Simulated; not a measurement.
# H_i (bond centre, by O) in YOF (R-3m): charge-transition levels and formation energies

Charge states of H_i (bond centre, by O) in YOF (R-3m), set against the band edges. Model: a cell of 36 host atoms with 1 H put in.

Program: an electronic-structure code. Level of theory: place-levels on PBEsol runs: charge-transition levels and formation energies with image-charge correction and potential alignment at the atomic sites. Results are calculated unless marked as measured.

## (1) Starting point

The cell holds 37 atoms: 12 Y, 12 O, 12 F and 1 H. Cell: a = 7.548 Å, b = 11.323 Å, c = 6.641 Å, α = 73.5°, β = 73.5°, γ = 60.0°. It derives from YOF (space group R-3m). Nearest the centre at fractional (0.280, 0.520, 0.819): H37 at 0.00 Å, Y8 at 1.12 Å, O9 at 1.13 Å, O10 at 2.26 Å, F30 at 2.30 Å, F18 at 2.30 Å, Y7 at 2.76 Å, Y2 at 2.90 Å.

Structure file:

```xyz
37
Lattice="-3.7742 6.5371 0.0000 -11.3226 0.0000 0.0000 -1.8871 1.0895 6.2730" Properties=species:S:1:pos:R:3 pbc="T T T"
Y    -1.8871    1.0895    1.4039
Y    -5.6613    3.2685    4.8691
O    -3.7742    2.1790    5.4236
O    -3.7742    2.1790    0.8494
F    -5.6613    3.2685    2.4492
F    -1.8871    1.0895    3.8238
Y    -5.6613    1.0895    1.4039
Y    -9.4355    3.2685    4.8691
O    -7.5484    2.1790    5.4236
O    -7.5484    2.1790    0.8494
F    -9.4355    3.2685    2.4492
F    -5.6613    1.0895    3.8238
Y    -9.4355    1.0895    1.4039
Y   -13.2096    3.2685    4.8691
O   -11.3226    2.1790    5.4236
O   -11.3226    2.1790    0.8494
F   -13.2096    3.2685    2.4492
F    -9.4355    1.0895    3.8238
Y    -3.7742    4.3581    1.4039
Y    -7.5484    6.5371    4.8691
O    -5.6613    5.4476    5.4236
O    -5.6613    5.4476    0.8494
F    -7.5484    6.5371    2.4492
F    -3.7742    4.3581    3.8238
Y    -7.5484    4.3581    1.4039
Y   -11.3226    6.5371    4.8691
O    -9.4355    5.4476    5.4236
O    -9.4355    5.4476    0.8494
F   -11.3226    6.5371    2.4492
F    -7.5484    4.3581    3.8238
Y   -11.3226    4.3581    1.4039
Y   -15.0967    6.5371    4.8691
O   -13.2096    5.4476    5.4236
O   -13.2096    5.4476    0.8494
F   -15.0967    6.5371    2.4492
F   -11.3226    4.3581    3.8238
H    -8.4919    2.7238    5.1401
```

Screening for the image-charge correction: ε∞ = (3.57, 3.57, 3.31), ε0 = (13.25, 13.25, 12.58), computed on the host (DFPT, PBEsol).

The cell's shortest repeat is 6.6 Å.

## (2) The runs of each charge state

A transition level is the Fermi level at which two charge states cost the same, so each charge needs its own total energy, at its own relaxed structure.

Each atom starts 0.05 Å or so off its site in a random direction. Forces are taken at the zone centre alone. The cell holds 1 electron more than the neutral one, with a uniform background that keeps it neutral on the whole.

One of the inputs; charge, spin and start change from state to state.

qm1.relax/input.yaml

```yaml
crystal:
  lattice:
    - [-3.7741852, 6.53708052, 0.0]
    - [-11.32255559, 0.0, 0.0]
    - [-1.8870926, 1.08951342, 6.27299346]
  atoms:
    - { symbol: "Y", position: [0.12936744, 0.08624496, 0.22379538] }
    - { symbol: "Y", position: [0.37063256, 0.24708838, 0.77620462] }
    - { symbol: O, position: [0.1892345, 0.12615633, 0.86459301] }
    - { symbol: O, position: [0.3107655, 0.207177, 0.13540699] }
    - { symbol: F, position: [0.43492758, 0.28995172, 0.3904345] }
    - { symbol: F, position: [0.06507242, 0.04338161, 0.6095655] }
    - { symbol: "Y", position: [0.12936744, 0.41957829, 0.22379538] }
    - { symbol: "Y", position: [0.37063256, 0.58042171, 0.77620462] }
    - { symbol: O, position: [0.1892345, 0.45948967, 0.86459301] }
    - { symbol: O, position: [0.3107655, 0.54051033, 0.13540699] }
    - { symbol: F, position: [0.43492758, 0.62328506, 0.3904345] }
    - { symbol: F, position: [0.06507242, 0.37671494, 0.6095655] }
    - { symbol: "Y", position: [0.12936744, 0.75291162, 0.22379538] }
    - { symbol: "Y", position: [0.37063256, 0.91375504, 0.77620462] }
    - { symbol: O, position: [0.1892345, 0.792823, 0.86459301] }
    - { symbol: O, position: [0.3107655, 0.87384367, 0.13540699] }
    - { symbol: F, position: [0.43492758, 0.95661839, 0.3904345] }
    - { symbol: F, position: [0.06507242, 0.71004828, 0.6095655] }
    - { symbol: "Y", position: [0.62936744, 0.08624496, 0.22379538] }
    - { symbol: "Y", position: [0.87063256, 0.24708838, 0.77620462] }
    - { symbol: O, position: [0.6892345, 0.12615633, 0.86459301] }
    - { symbol: O, position: [0.8107655, 0.207177, 0.13540699] }
    - { symbol: F, position: [0.93492758, 0.28995172, 0.3904345] }
    - { symbol: F, position: [0.56507242, 0.04338161, 0.6095655] }
    - { symbol: "Y", position: [0.62936744, 0.41957829, 0.22379538] }
    - { symbol: "Y", position: [0.87063256, 0.58042171, 0.77620462] }
    - { symbol: O, position: [0.6892345, 0.45948967, 0.86459301] }
    - { symbol: O, position: [0.8107655, 0.54051033, 0.13540699] }
    - { symbol: F, position: [0.93492758, 0.62328506, 0.3904345] }
    - { symbol: F, position: [0.56507242, 0.37671494, 0.6095655] }
    - { symbol: "Y", position: [0.62936744, 0.75291162, 0.22379538] }
    - { symbol: "Y", position: [0.87063256, 0.91375504, 0.77620462] }
    - { symbol: O, position: [0.6892345, 0.792823, 0.86459301] }
    - { symbol: O, position: [0.8107655, 0.87384367, 0.13540699] }
    - { symbol: F, position: [0.93492758, 0.95661839, 0.3904345] }
    - { symbol: F, position: [0.56507242, 0.71004828, 0.6095655] }
    - { symbol: H, position: [0.280101, 0.520067, 0.819394] }
  host:
    repeats: [2, 3, 1]
    atoms:
      - { symbol: "Y", position: [0.25873487, 0.25873487, 0.22379538] }
      - { symbol: "Y", position: [0.74126513, 0.74126513, 0.77620462] }
      - { symbol: O, position: [0.378469, 0.378469, 0.86459301] }
      - { symbol: O, position: [0.621531, 0.621531, 0.13540699] }
      - { symbol: F, position: [0.86985517, 0.86985517, 0.3904345] }
      - { symbol: F, position: [0.13014483, 0.13014483, 0.6095655] }
total_charge: -1
basis:
  ecutwfc: 420
  xc_grid: 2
hamiltonian:
  xc: pbesol
kpoints:
  mp_grid: { grid: [1, 1, 1] }
scf:
  occupations: { method: fixed }
  max_iter: 80
output:
  forces: true
  charged_corrections:
    epsilon: [3.57, 3.57, 3.31]
    static_epsilon: [13.25, 13.25, 12.58]
    defect_position: [0.280101, 0.520067, 0.819394]
relax:
  f_tol: 0.03
  max_steps: 80
  random_displacement: { amplitude: 0.05, seed: 5822 }
checkpoint:
  write: "../qm1.relax.run"
  compress: false
  write_wavefunctions: true
  write_every: 100000
```

Run with:

```sh
$ dft run input.yaml --threads 2 --pin off --max-ram 3768MiB --backend cpu --events-out ev --progress --plain --runs-dir out
```

Defect states can disperse in a cell of this size, so the energy is taken again at a 2×2×2 shifted mesh, on the relaxed structure.

The run of this state that the levels use, under PBEsol:

qm1.point/input.yaml

```yaml
crystal:
  checkpoint: "../qm1.relax.run"
  host: checkpoint
total_charge: -1
basis:
  ecutwfc: 420
  xc_grid: 2
hamiltonian:
  xc: pbesol
kpoints:
  mp_grid: { grid: [2, 2, 2], shift: [0.5, 0.5, 0.5] }
scf:
  occupations: { method: fermi_dirac, width: 0.01 }
  max_iter: 80
output:
  forces: true
  eigenvalues: true
  charged_corrections:
    epsilon: [3.57, 3.57, 3.31]
    static_epsilon: [13.25, 13.25, 12.58]
    defect_position: [0.280101, 0.520067, 0.819394]
  eigenstates: { localisation: true }
  populations: true
  band_densities: [{ bands: [v1, v1] }, { bands: [c1, c1] }]
  write_density: true
  write_potential: true
  volumetric_format: npy
checkpoint:
  read: "../qm1.relax.run"
  write: "../qm1.point.run"
  compress: false
  write_wavefunctions: false
  write_every: 100000
```

Relaxations under PBEsol at the zone centre alone; times on 2 threads of Arm Neoverse V2, shared host:

```csv
charge,moment (μB),occupations,outcome,steps,largest displacement against the far atoms (Å),time
−1,0,fixed,converged,13,1.33,47 s
0,1,fixed,converged,14,1.40,1.7 min
+1,0,fixed,converged,14,1.49,51 s
```

Single points under PBEsol at a 2×2×2 shifted mesh; times on 2 threads of Arm Neoverse V2, shared host:

```csv
charge,moment (μB),occupations,outcome,time
−1,0,fermi-dirac,converged,47 s
0,1,fermi-dirac,converged,1.8 min
+1,0,fermi-dirac,converged,47 s
```

Distances (Å) from H37 to the nearest atoms after relaxation with PBEsol:

```csv
charge,moment (μB),1.,2.,3.,4.,5.,6.
−1,0,O 0.98,F 2.05,F 2.30,F 2.44,Y 2.46,Y 2.46
0,1,O 0.98,F 2.13,F 2.26,F 2.31,Y 2.44,Y 2.45
+1,0,O 0.98,F 2.20,F 2.22,F 2.23,Y 2.42,Y 2.42
```

## (3) Levels against the band edges, PBEsol

A charged cell interacts with its images and the background, and its potential has another zero than the host's. place-levels removes the first by a point-charge model, screened by the static dielectric constant since the ions have relaxed around the charge, and the second by comparing potentials at atoms far from the defect.

The host is a run of the defect-free crystal in the same cutoffs, grids and k-points, so that basis and sampling errors cancel in part in the differences. The host is run in a cell of 18 atoms on a matching mesh. Its band edges are searched through the zone by a band path, so the gap is smaller than, or equal to, that on the mesh. Chemical potentials are energies per atom of H (H2 molecule), run with the same functional and cutoff.

levels.point.yaml

```yaml
host:
  run: host.point.run
states: [qm1.point.run, q0_M1.point.run, qp1.point.run]
geometry_from:
  qm1.point.run: qm1.relax.run
  q0_M1.point.run: q0_M1.relax.run
  qp1.point.run: qp1.relax.run
  host.point.run: host.relax.run
chemical_potentials:
  H:
    energy: -15.609288
    dataset: "<sha256 of the dataset>"
```

Run with:

```sh
$ dft place-levels levels.point.yaml -- --threads 2 --pin off --max-ram 3768MiB
```

Numbers of over 12 decimals in the logs are rounded to 6 here.

Log:

```text
[... repeated set-up lines and file paths are left out, and long positions are rounded to six places ...]
(+1/0) 4.535 eV above the valence edge, 0.410 eV under the conduction edge
(0/-1) 4.642 eV above the valence edge, 0.304 eV under the conduction edge
formation energy of charge +1: -1.668 eV with the Fermi level at the valence edge
formation energy of charge 0: +2.867 eV with the Fermi level at the valence edge
formation energy of charge -1: +7.509 eV with the Fermi level at the valence edge
  edges by pbesol, gap 4.945 eV; the host is sampled to repeats of 17.04 Å
  the defect's cells are sampled to repeats of 17.04 Å, like sampling
  charge +1: -61979.5394 eV with its correction of +0.200 eV, at epsilon [13.25, 13.25, 12.58], aligned at sites: +0.0048 eV, mean over 25 atomic sites at or beyond 3.32 Å from the defect at [0.2801, 0.5201, 0.8194], with +0.000000 for the charge's moments [...]
  charge 0: +0.000 eV for its dipole among its images, +0.000 omitted
  charge -1: -61953.7389 eV with its correction of +0.060 eV, at epsilon [13.25, 13.25, 12.58], aligned at sites: +0.1358 eV, mean over 25 atomic sites at or beyond 3.32 Å from the defect at [0.2801, 0.5201, 0.8194], with +0.000000 for the charge's moments [...]
  of states[2] (qp1.point.run): how wide its charge is, is not read beside other atoms or cores, and a band state would take no correction. [...]
  of states[1] (q0_M1.point.run): its alignment with the host at atomic sites is doubtful: the mean over the far sites moves by -0.1090 eV from their farther parts to their nearer, more than 0.05 eV. [...]
  of states[0] (qm1.point.run): how wide its charge is, is not read beside other atoms or cores, and a band state would take no correction. [...]
```

Run time: 0.17 s. Hardware: 2 threads of Arm Neoverse V2, shared host.

Under PBEsol the gap is 4.95 eV, (+1/0) 4.53, (0/−1) 4.64 eV.

Levels between the charges placed, in eV above the valence top:

```csv
,gap (eV),(+1/0),(0/−1)
PBEsol,4.95,4.53,4.64
```

Corrections by state:

```csv
charge,moment (μB),image terms and alignment (eV),band filling (eV),ε used,"over the lowest of its charge, as the program ranks them, band filling apart (eV)"
+1,0.0,0.200,-,"principal values (12.58, 13.25, 13.25)",0.000
0,1.0,0.000,-,-,0.000
−1,0.0,0.060,-,"principal values (12.58, 13.25, 13.25)",0.000
```

From the program's caveats on the states, each cut to its opening words:

- charge +1, −1: how wide its charge is, is not read beside other atoms or cores, and a band state would take no correction
- charge +1: its displacements don't fall off away from the defect: farther atoms stand 0.023 Å off the host's places
- charge 0 (1 μB): its alignment with the host at atomic sites is doubtful: the mean over the far sites moves by -0.1090 eV from their farther parts to their nearer, more than [...]
- charge 0 (1 μB): its displacements don't fall off away from the defect: farther atoms stand 0.047 Å off the host's places
- charge −1: its alignment with the host at atomic sites is doubtful: the mean over the far sites moves by -0.1901 eV from their farther parts to their nearer, more than [...]
- charge −1: the host's ions (past the first shell or, of a walk that freed a part, those that it held) aren't shown at rest: they stand up to 0.266 Å off their sites, 0.85 [...]
- charge −1: its displacements don't fall off away from the defect: farther atoms stand 0.091 Å off the host's places

Chemical potentials of the elements' reference phases, run alike. Formation energies (elemental references), with the Fermi level at the valence top and at the conduction bottom (gap 4.95 eV):

```csv
charge,at valence top (eV),at conduction bottom (eV),correction included (eV)
+1,-1.67,3.28,0.20
0,2.87,2.87,0.00
−1,7.51,2.56,0.06
```

Fermi level (eV), lowest formation energy (eV) and a bar from the least value:
```
     0.00      -1.67 
     0.45      -1.22 ###
     0.90      -0.77 ######
     1.35      -0.32 #########
     1.80       0.13 ############
     2.25       0.58 ###############
     2.70       1.03 ##################
     3.15       1.48 #####################
     3.60       1.93 ########################
     4.05       2.38 ###########################
     4.50       2.83 ##############################
     4.95       2.56 ############################
```

## (4) The same at the relaxations' own k-points

The relaxations' own energies give the levels at their sampling, for comparison.

levels.relax_mesh.yaml

```yaml
host:
  run: host.relax.run
states: [qm1.relax.run, q0_M1.relax.run, qp1.relax.run]
chemical_potentials:
  H:
    energy: -15.609288
    dataset: "<sha256 of the dataset>"
```

Run with:

```sh
$ dft place-levels levels.relax_mesh.yaml -- --threads 2 --pin off --max-ram 3768MiB
```

Log:

```text
(+1/0) 4.478 eV above the valence edge, 0.438 eV under the conduction edge
(0/-1) 4.547 eV above the valence edge, 0.369 eV under the conduction edge
formation energy of charge +1: -1.673 eV with the Fermi level at the valence edge
formation energy of charge 0: +2.805 eV with the Fermi level at the valence edge
formation energy of charge -1: +7.352 eV with the Fermi level at the valence edge
  edges by pbesol, gap 4.916 eV; the host is sampled to repeats of 6.64 Å
[... the lines on each state left out ...]
```

Run time: 0.09 s. Hardware: 2 threads.

Levels between neighbouring charges, in eV above the valence top:

```csv
,gap (eV),(+1/0),(0/−1)
the zone centre alone,4.92,4.48,4.55
a 2×2×2 shifted mesh,4.95,4.53,4.64
```

Going from the zone centre alone to a 2×2×2 shifted mesh moves the levels that carry no band-filling term by up to 0.09 eV and formation energies against the elements by up to 0.16 eV.

## (5) Levels against the band edges, LDA

LDA on the same structure is run to see how far the result rests on the functional, though not on the errors that semilocal functionals share; the sampling changes too, to the zone centre alone, so differences hold both changes.

qm1.lda/input.yaml, as its differences from qm1.point/input.yaml of step 2:

```diff
@@ -8,5 +8,5 @@
 hamiltonian:
-  xc: pbesol
+  xc: lda
 kpoints:
-  mp_grid: { grid: [2, 2, 2], shift: [0.5, 0.5, 0.5] }
+  mp_grid: { grid: [1, 1, 1] }
 scf:
@@ -28,4 +28,3 @@
 checkpoint:
-  read: "../qm1.relax.run"
-  write: "../qm1.point.run"
+  write: "../qm1.lda.run"
   compress: false
```

It took 7.3 s on 2 threads; peak memory 0.55 GiB; 14 s of CPU time.

levels.lda.yaml

```yaml
host:
  run: host.lda.run
states: [qm1.lda.run, q0_M1.lda.run, qp1.lda.run]
geometry_from:
  qm1.lda.run: qm1.relax.run
  q0_M1.lda.run: q0_M1.relax.run
  qp1.lda.run: qp1.relax.run
  host.lda.run: host.relax.run
chemical_potentials:
  H:
    energy: -15.478237
    dataset: "<sha256 of the dataset>"
```

Run with:

```sh
$ dft place-levels levels.lda.yaml -- --threads 2 --pin off --max-ram 3768MiB
```

Log:

```text
(+1/0) 4.568 eV above the valence edge, 0.295 eV under the conduction edge; not on the lower envelope
(0/-1) 4.504 eV above the valence edge, 0.359 eV under the conduction edge; not on the lower envelope
[...]
formation energy of charge +1: -1.927 eV with the Fermi level at the valence edge
formation energy of charge 0: +2.641 eV with the Fermi level at the valence edge
formation energy of charge -1: +7.145 eV with the Fermi level at the valence edge
  edges by lda, gap 4.863 eV; the host is sampled to repeats of 6.64 Å
[... the lines on each state left out ...]
```

It took 0.15 s on 2 threads.

Under LDA the gap is 4.86 eV, (+1/0) 4.57, (0/−1) 4.50 eV; the steps are inverted, so the lowest state changes at (+1/−1) 4.54 eV.

## (6) A changed set-up

In this try the input is made faulty on purpose, to show what that does.

A choice is tested by changing it alone.

levels.try0.yaml is levels.point.yaml with these lines changed:

```diff
+epsilon: 1.0001
+static_epsilon: 1.0001
```

Run with:

```sh
$ dft place-levels levels.try0.yaml -- --threads 2 --pin off --max-ram 3768MiB
```

Log:

```text
(+1/0) 3.009 eV above the valence edge, 1.936 eV under the conduction edge
(0/-1) 5.414 eV above the valence edge (+6.164 eV without the band-filling correction), in the conduction band
formation energy of charge +1: -0.142 eV with the Fermi level at the valence edge
formation energy of charge 0: +2.867 eV with the Fermi level at the valence edge
formation energy of charge -1: +8.281 eV with the Fermi level at the valence edge
  edges by pbesol, gap 4.945 eV; the host is sampled to repeats of 17.04 Å
[... the lines on each state left out ...]
```

It took 0.15 s on 2 threads of Arm Neoverse V2, shared host.

The change: no screening of the image charge.

Levels in eV above the valence top; the changed ones are not the defect's:

```csv
,gap (eV),(+1/0),(0/−1)
changed,4.95,3.01,5.41
as set up,4.95,4.53,4.64
```

The largest shift is 1.53 eV, band-filling terms included.

## (7) Cost and result

Levels between neighbouring charges, in eV above each run's own valence top:

```csv
,gap (eV),(+1/0),(0/−1),CPU time a state at this stage (restarts are quicker than cold starts)
"PBEsol, 2×2×2 shifted mesh",4.95,4.53,4.64,2.2 min
"LDA on PBEsol structures, zone centre alone",4.86,4.57,4.50,26 s
```

## (8) What came out

| Item | Value |
| --- | --- |
| gap of the host | 4.95 eV (PBEsol) |
| level (plus 1/0) | 4.53 eV above the valence top |
| level (0/minus 1) | 4.64 eV above the valence top |
| lowest of the charges placed, just above the valence top (0.02 eV) | +1 |
| lowest of the charges placed, just below the conduction bottom (0.02 eV) | −1 |
| lowest formation energy at mid-gap of the charges run, elemental references | 0.80 eV |

What this shows: Of the charges placed (−1, 0 and +1), the lowest changes at 4.53 eV (+1/0) and 4.64 eV (0/−1) above the valence top, in a gap of 4.95 eV. Charges above +1 and below −1 were not placed, so these runs say nothing of levels that involve them. States placed: +1 at 0 μB; 0 at 1 μB; −1 at 0 μB. Other spin states or structures, where not listed, weren't placed. At charge −1, 0 and +1 the atom put in ends up to 1.4 Å from its starting place, so the name tells the start alone and the levels can join different sites. H is taken at its element; compounds, which aren't counted here, bound the chemical potentials and would shift these formation energies. Going from the zone centre alone to a 2×2×2 shifted mesh moves the levels that carry no band-filling term by up to 0.09 eV and formation energies against the elements by up to 0.16 eV. The program doubts the alignment of potentials for at least one state, a sign that the cell is small. Limits: the images are only 6.6 Å apart; PBEsol makes the gap too small and tends to spread out bound carriers; where a gas molecule sets a chemical potential or the host's formation energy, its binding is uncorrected; force components of up to 0.32 eV/Å remain in a run at the final settings.

[Logs are printed without paths, hosts, clocks, repeated set-up lines and the standing remarks that a program may print on its own settings, such as how far it seeks lower states.]

[Hosts, paths, dates, database ids (printed as entryN), source tags and the programs' standing remarks are cut or masked in the printed files.]

[Where a table of states has a column of steps, it counts the stored structures, which are thinned; the runs took as many ionic steps or more.]

[A defect's name tells the site on which it was built; relaxed atoms can leave that site.]

[For some hosts the program warned that the k-mesh of the response run may be too coarse for force constants and the static dielectric constant; such warnings are not shown here.]
